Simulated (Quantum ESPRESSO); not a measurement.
# Carriers in BAs

How do electrons and holes move in BAs? Find the band edges, their curvature and the transport coefficients against doping.

Main program and level: Quantum ESPRESSO 7.5; DFT LDA, scalar-relativistic, plane waves, GBRV ultrasoft pseudopotentials.

### 1. Set-up

Symmetry: P6_3mc, No. 186, hexagonal system. The conventional cell has a = 3.391 Å, b = 3.391 Å, c = 5.610 Å, α = 90.00°, β = 90.00°, γ = 120.00°. Nearest to B lie 4 As at 2.08 to 2.10 Å. Nearest to As lie 4 B at 2.08 to 2.10 Å. Farther neighbours are not listed.

As a file:

```cif
data_structure
_symmetry_space_group_name_H-M 'P6_3mc'
_symmetry_Int_Tables_number 186
_cell_length_a 3.3909
_cell_length_b 3.3909
_cell_length_c 5.6095
_cell_angle_alpha 90.000
_cell_angle_beta 90.000
_cell_angle_gamma 120.000
_cell_volume 55.86
loop_
_atom_site_label
_atom_site_type_symbol
_atom_site_symmetry_multiplicity
_atom_site_Wyckoff_symbol
_atom_site_fract_x
_atom_site_fract_y
_atom_site_fract_z
_atom_site_occupancy
B1 B 2 b 0.33333 0.66667 0.37468 1
As1 As 2 b 0.33333 0.66667 0.00032 1
```

### 2. A first look on a coarse mesh

A cheap first run: it tells metal from semiconductor and sets the mesh and the occupations of what follows.

probe.in

```
&CONTROL
  calculation = 'scf'
  prefix      = 'x'
  outdir      = './tmp'
  pseudo_dir  = './pseudo'
  tprnfor     = .true.
  tstress     = .true.
  verbosity   = 'high'
/
&SYSTEM
  ibrav       = 0
  nat         = 4
  ntyp        = 2
  ecutwfc     = 40.0
  ecutrho     = 240.0
  occupations = 'smearing'
  smearing    = 'gaussian'
  degauss     = 0.01
/
&ELECTRONS
  conv_thr         = 1.0d-07
  mixing_beta      = 0.7
  electron_maxstep = 100
/
ATOMIC_SPECIES
 B      10.8100  B.upf
 As     74.9216  As.upf
CELL_PARAMETERS angstrom
     3.390934006    0.000000000    0.000000000
    -1.695467003    2.936634992    0.000000000
     0.000000000    0.000000000    5.609546000
ATOMIC_POSITIONS crystal
 B      0.333333333   0.666666667   0.374676000
 B      0.666666667   0.333333333   0.874676000
 As     0.333333333   0.666666667   0.000323000
 As     0.666666667   0.333333333   0.500323000
K_POINTS automatic
 6 6 4 0 0 0
```

The run is started by

```console
$ OMP_NUM_THREADS=1 mpirun -n 4 pw.x -nk 4 -in probe.in > probe.out
```

The program printed:

```text
Program PWSCF v.7.5

     This program is part of the open-source Quantum ESPRESSO suite
     for quantum simulation of materials; please cite
         "P. Giannozzi et al., J. Phys.:Condens. Matter 21 395502 (2009);
         "P. Giannozzi et al., J. Phys.:Condens. Matter 29 465901 (2017);
         "P. Giannozzi et al., J. Chem. Phys. 152 154105 (2020);
     in publications or presentations arising from this work. More details at

     Message from routine setup:
     using ibrav=0 with symmetry is DISCOURAGED, use correct ibrav instead

     G-vector sticks info
     --------------------
     sticks:   dense  smooth     PW     G-vecs:    dense   smooth      PW
     Sum         673     451    139                23669    12853    2237

     Using Slab Decomposition

     bravais-lattice index     =            0
     lattice parameter (alat)  =       6.4079  a.u.
     unit-cell volume          =     376.9586 (a.u.)^3
     number of atoms/cell      =            4
     number of atomic types    =            2
     number of electrons       =        16.00
     number of Kohn-Sham states=           12
     kinetic-energy cutoff     =      40.0000  Ry
     charge density cutoff     =     240.0000  Ry
     scf convergence threshold =      1.0E-07
     mixing beta               =       0.7000
     number of iterations used =            8  plain     mixing
     Exchange-correlation= SLA  PZ   NOGX NOGC
                           (   1   1   0   0   0   0   0)

     celldm(1)=   6.407937  celldm(2)=   0.000000  celldm(3)=   0.000000
     celldm(4)=   0.000000  celldm(5)=   0.000000  celldm(6)=   0.000000

     crystal axes: (cart. coord. in units of alat)
               a(1) = (   1.000000   0.000000   0.000000 )
               a(2) = (  -0.500000   0.866025   0.000000 )
               a(3) = (   0.000000   0.000000   1.654278 )

     reciprocal axes: (cart. coord. in units 2 pi/alat)
               b(1) = (  1.000000  0.577350 -0.000000 )
               b(2) = (  0.000000  1.154701  0.000000 )
               b(3) = (  0.000000 -0.000000  0.604493 )

     PseudoPot. # 1 for B  read from file:
     ./pseudo/B.upf
     Pseudo is Ultrasoft + core correction, Zval =  3.0
     Using radial grid of  781 points,  4 beta functions with:
                l(1) =   0
                l(2) =   0
                l(3) =   1
                l(4) =   1
     Q(r) pseudized with  8 coefficients,  rinner =    1.100   1.100   1.100

     PseudoPot. # 2 for As read from file:
     ./pseudo/As.upf
     Pseudo is Ultrasoft + core correction, Zval =  5.0
     Using radial grid of  875 points,  6 beta functions with:
                l(1) =   0
                l(2) =   0
                l(3) =   1
                l(4) =   1
                l(5) =   2
                l(6) =   2
     Q(r) pseudized with  8 coefficients,  rinner =    1.300   1.300   1.300
                                                       1.300   1.300

     atomic species   valence    mass     pseudopotential
     B                 3.00    10.81000     B ( 1.00)
     As                5.00    74.92160     As( 1.00)

     12 Sym. Ops. (no inversion) found ( 6 have fractional translation)

                                    s                        frac. trans.

      isym =  1     identity

 cryst.   s( 1) = (     1          0          0      )
                  (     0          1          0      )
                  (     0          0          1      )

 cart.    s( 1) = (  1.0000000  0.0000000  0.0000000 )
                  (  0.0000000  1.0000000  0.0000000 )
                  (  0.0000000  0.0000000  1.0000000 )

      isym =  2     180 deg rotation - cart. axis [0,0,1]

 cryst.   s( 2) = (    -1          0          0      )    f =( -0.0000000 )
                  (     0         -1          0      )       ( -0.0000000 )
                  (     0          0          1      )       (  0.5000000 )

 cart.    s( 2) = ( -1.0000000  0.0000000  0.0000000 )    f =( -0.0000000 )
                  (  0.0000000 -1.0000000  0.0000000 )       ( -0.0000000 )
                  (  0.0000000  0.0000000  1.0000000 )       (  0.8271388 )

      isym =  3      60 deg rotation - cryst. axis [0,0,1]

 cryst.   s( 3) = (     1          1          0      )    f =(  0.0000000 )
                  (    -1          0          0      )       (  0.0000000 )
                  (     0          0          1      )       (  0.5000000 )

 cart.    s( 3) = (  0.5000000 -0.8660254  0.0000000 )    f =(  0.0000000 )
                  (  0.8660254  0.5000000  0.0000000 )       (  0.0000000 )
                  (  0.0000000  0.0000000  1.0000000 )       (  0.8271388 )

      isym =  4      60 deg rotation - cryst. axis [0,0,-1]

 cryst.   s( 4) = (     0         -1          0      )    f =(  0.0000000 )
                  (     1          1          0      )       ( -0.0000000 )
                  (     0          0          1      )       (  0.5000000 )

 cart.    s( 4) = (  0.5000000  0.8660254  0.0000000 )    f =(  0.0000000 )
                  ( -0.8660254  0.5000000  0.0000000 )       ( -0.0000000 )
                  (  0.0000000  0.0000000  1.0000000 )       (  0.8271388 )

      isym =  5     120 deg rotation - cryst. axis [0,0,1]

 cryst.   s( 5) = (     0          1          0      )
                  (    -1         -1          0      )
                  (     0          0          1      )

 cart.    s( 5) = ( -0.5000000 -0.8660254  0.0000000 )
                  (  0.8660254 -0.5000000  0.0000000 )
                  (  0.0000000  0.0000000  1.0000000 )

      isym =  6     120 deg rotation - cryst. axis [0,0,-1]

 cryst.   s( 6) = (    -1         -1          0      )
                  (     1          0          0      )
                  (     0          0          1      )

 cart.    s( 6) = ( -0.5000000  0.8660254  0.0000000 )
                  ( -0.8660254 -0.5000000  0.0000000 )
                  (  0.0000000  0.0000000  1.0000000 )

      isym =  7     inv. 180 deg rotation - cart. axis [0,1,0]

 cryst.   s( 7) = (     1          0          0      )    f =(  0.0000000 )
                  (    -1         -1          0      )       ( -0.0000000 )
                  (     0          0          1      )       (  0.5000000 )

 cart.    s( 7) = (  1.0000000  0.0000000  0.0000000 )    f =(  0.0000000 )
                  (  0.0000000 -1.0000000  0.0000000 )       ( -0.0000000 )
                  (  0.0000000  0.0000000  1.0000000 )       (  0.8271388 )

      isym =  8     inv. 180 deg rotation - cart. axis [1,0,0]

 cryst.   s( 8) = (    -1          0          0      )
[...]
occupation numbers
[...]
k = 0.0000-0.5774 0.0000 (  1594 PWs)   bands (ev):

[...]
occupation numbers
[...]
k = 0.0000-0.5774 0.1511 (  1612 PWs)   bands (ev):

[...]
occupation numbers
[...]
k = 0.0000-0.5774-0.3022 (  1616 PWs)   bands (ev):

[...]
occupation numbers
[...]
k = 0.1667 0.2887 0.0000 (  1617 PWs)   bands (ev):

[...]
occupation numbers
[...]
k = 0.1667 0.2887 0.1511 (  1614 PWs)   bands (ev):

[...]
occupation numbers
[...]
k = 0.1667 0.2887-0.3022 (  1618 PWs)   bands (ev):

[...]
occupation numbers
[...]
k = 0.1667 0.4811 0.0000 (  1602 PWs)   bands (ev):

[...]
occupation numbers
[...]
k = 0.1667 0.4811 0.1511 (  1602 PWs)   bands (ev):

[...]
occupation numbers
[...]
k = 0.1667 0.4811-0.3022 (  1604 PWs)   bands (ev):

    -3.9250  -3.9250   0.2376   0.2376   3.5464   3.5464   5.2348   5.2348
    10.8863  10.8863  12.6046  12.6046

     occupation numbers
     1.0000   1.0000   1.0000   1.0000   1.0000   1.0000   1.0000   1.0000
     0.0000   0.0000   0.0000   0.0000

          k = 0.3333 0.5774 0.0000 (  1608 PWs)   bands (ev):

    -3.5250  -3.5250   0.9266   0.9266   1.3510   3.5803   3.5803   3.8167
     9.6127  14.2439  14.2440  15.5989

     occupation numbers
     1.0000   1.0000   1.0000   1.0000   1.0000   1.0000   1.0000   1.0000
     0.0000   0.0000   0.0000   0.0000

          k = 0.3333 0.5774 0.1511 (  1614 PWs)   bands (ev):

    -3.4474  -3.4474   0.3591   0.3591   1.5983   3.2579   4.5450   4.5450
    10.6886  12.4061  12.4061  15.3640

     occupation numbers
     1.0000   1.0000   1.0000   1.0000   1.0000   1.0000   1.0000   1.0000
     0.0000   0.0000   0.0000   0.0000

          k = 0.3333 0.5774-0.3022 (  1614 PWs)   bands (ev):

    -3.3608  -3.3608  -0.0643  -0.0643   2.2991   2.2991   5.5263   5.5263
    10.9338  10.9338  13.1105  13.1105

     occupation numbers
     1.0000   1.0000   1.0000   1.0000   1.0000   1.0000   1.0000   1.0000
     0.0000   0.0000   0.0000   0.0000

     the Fermi energy is     8.8028 ev

!    total energy              =     -92.37737155 Ry
     estimated scf accuracy    <       0.00000002 Ry
     smearing contrib. (-TS)   =      -0.00000000 Ry
     internal energy E=F+TS    =     -92.37737155 Ry

     The total energy is F=E-TS. E is the sum of the following terms:
     one-electron contribution =      12.73322766 Ry
     hartree contribution      =       2.58594239 Ry
     xc contribution           =     -68.20272809 Ry
     ewald contribution        =     -39.49381350 Ry

     convergence has been achieved in   8 iterations

     Forces acting on atoms (cartesian axes, Ry/au):

     atom    1 type  1   force =     0.00000000   -0.00000000    0.00054872
     atom    2 type  1   force =    -0.00000000   -0.00000000    0.00054872
     atom    3 type  2   force =     0.00000000    0.00000000   -0.00054872
     atom    4 type  2   force =    -0.00000000    0.00000000   -0.00054872
     The non-local contrib.  to forces
     atom    1 type  1   force =     0.00000000   -0.00000000   -0.00027150
     atom    2 type  1   force =     0.00000000    0.00000000   -0.00027150
     atom    3 type  2   force =     0.00000000   -0.00000000   -0.01589773
     atom    4 type  2   force =     0.00000000   -0.00000000   -0.01589773
     The ionic contribution  to forces
     atom    1 type  1   force =     0.00000001   -0.00000000   -0.07606297
     atom    2 type  1   force =    -0.00000001    0.00000000   -0.07606297
     atom    3 type  2   force =     0.00000001   -0.00000000    0.07606297
     atom    4 type  2   force =    -0.00000001    0.00000000    0.07606297
     The local contribution  to forces
     atom    1 type  1   force =     0.00000000   -0.00000000    0.07635664
     atom    2 type  1   force =    -0.00000001    0.00000000    0.07635664
     atom    3 type  2   force =     0.00000001   -0.00000001   -0.05802041
     atom    4 type  2   force =    -0.00000004    0.00000002   -0.05802040
     The core correction contribution to forces
[...]
The Hubbard contrib.    to forces
     atom    1 type  1   force =     0.00000000    0.00000000    0.00000000
     atom    2 type  1   force =     0.00000000    0.00000000    0.00000000
     atom    3 type  2   force =     0.00000000    0.00000000    0.00000000
     atom    4 type  2   force =     0.00000000    0.00000000    0.00000000
     The SCF correction term to forces
     atom    1 type  1   force =    -0.00000000    0.00000000   -0.00000074
     atom    2 type  1   force =     0.00000000   -0.00000000   -0.00000074
     atom    3 type  2   force =     0.00000000   -0.00000000    0.00000315
     atom    4 type  2   force =    -0.00000000    0.00000000    0.00000315

     Total force =     0.001097     Total SCF correction =     0.000005

     Computing stress (Cartesian axis) and pressure

          total   stress  (Ry/bohr**3)                   (kbar)     P=      -59.03
  -0.00040027   0.00000000   0.00000000          -58.88        0.00        0.00
   0.00000000  -0.00040027   0.00000000            0.00      -58.88        0.00
   0.00000000   0.00000000  -0.00040337            0.00        0.00      -59.34

     kinetic stress (kbar)   4208.28     -0.00      0.00
                                0.00   4208.28      0.00
                                0.00      0.00   4200.80

     local   stress (kbar)   6672.51     -0.00     -0.00
                               -0.00   6672.51      0.00
                               -0.00      0.00   6498.04

     nonloc. stress (kbar)  -4097.79      0.00     -0.00
                                0.00  -4097.79      0.00
                               -0.00      0.00  -4076.79

     hartree stress (kbar)    314.65     -0.00     -0.00
                               -0.00    314.65      0.00
                               -0.00      0.00    379.84

     exc-cor stress (kbar)  20353.80      0.00      0.00
                                0.00  20353.80      0.00
                                0.00      0.00  20353.80

     corecor stress (kbar) -22342.42     -0.00      0.00
                               -0.00 -22342.42     -0.00
                                0.00     -0.00 -22338.72

     ewald   stress (kbar)  -5167.92      0.00     -0.00
                                0.00  -5167.92      0.00
                               -0.00      0.00  -5076.30

     hubbard stress (kbar)      0.00      0.00      0.00
                                0.00      0.00      0.00
                                0.00      0.00      0.00

     DFT-D   stress (kbar)      0.00      0.00      0.00
[...]
XDM     stress (kbar)      0.00      0.00      0.00
[...]
dft-nl  stress (kbar)      0.00      0.00      0.00
                                0.00      0.00      0.00
                                0.00      0.00      0.00

     TS-vdW  stress (kbar)      0.00      0.00      0.00
                                0.00      0.00      0.00
                                0.00      0.00      0.00

     MDB     stress (kbar)      0.00      0.00      0.00
                                0.00      0.00      0.00
                                0.00      0.00      0.00

     3D-RISM stress (kbar)      0.00      0.00      0.00
                                0.00      0.00      0.00
                                0.00      0.00      0.00

     Writing all to output data dir ./tmp/x.save/ :
     XML data file, charge density, pseudopotentials, collected wavefunctions

   JOB DONE.
```

Run time: 2.9 s. Hardware: 4 MPI ranks of Arm Neoverse V2, shared host; peak memory 0.08 GiB; 11 s of CPU time.

A gap read on the k-mesh alone can miss the band edges.

This step gave:

| Property | Result |
| --- | --- |
| free energy | -1256.8582 eV |
| energy per atom | -314.2145 eV |
| volume per atom | 13.96 Å³ |
| pressure | -5.903 GPa |
| gap on the ground-state mesh | 1.080 eV |

The cell starts stretched (-5.9 GPa), and the mesh shows a gap of 1.08 eV.

(Continued in part 2 of 5.)

[Launcher and loader lines and one remark on files are left out of these logs.]

[Logs are printed without paths, hosts, clocks, repeated set-up lines and the standing remarks that a program may print on its own settings, such as how far it seeks lower states.]

[Hosts, paths, dates, database ids (printed as entryN), source tags and the programs' standing remarks are cut or masked in the printed files.]
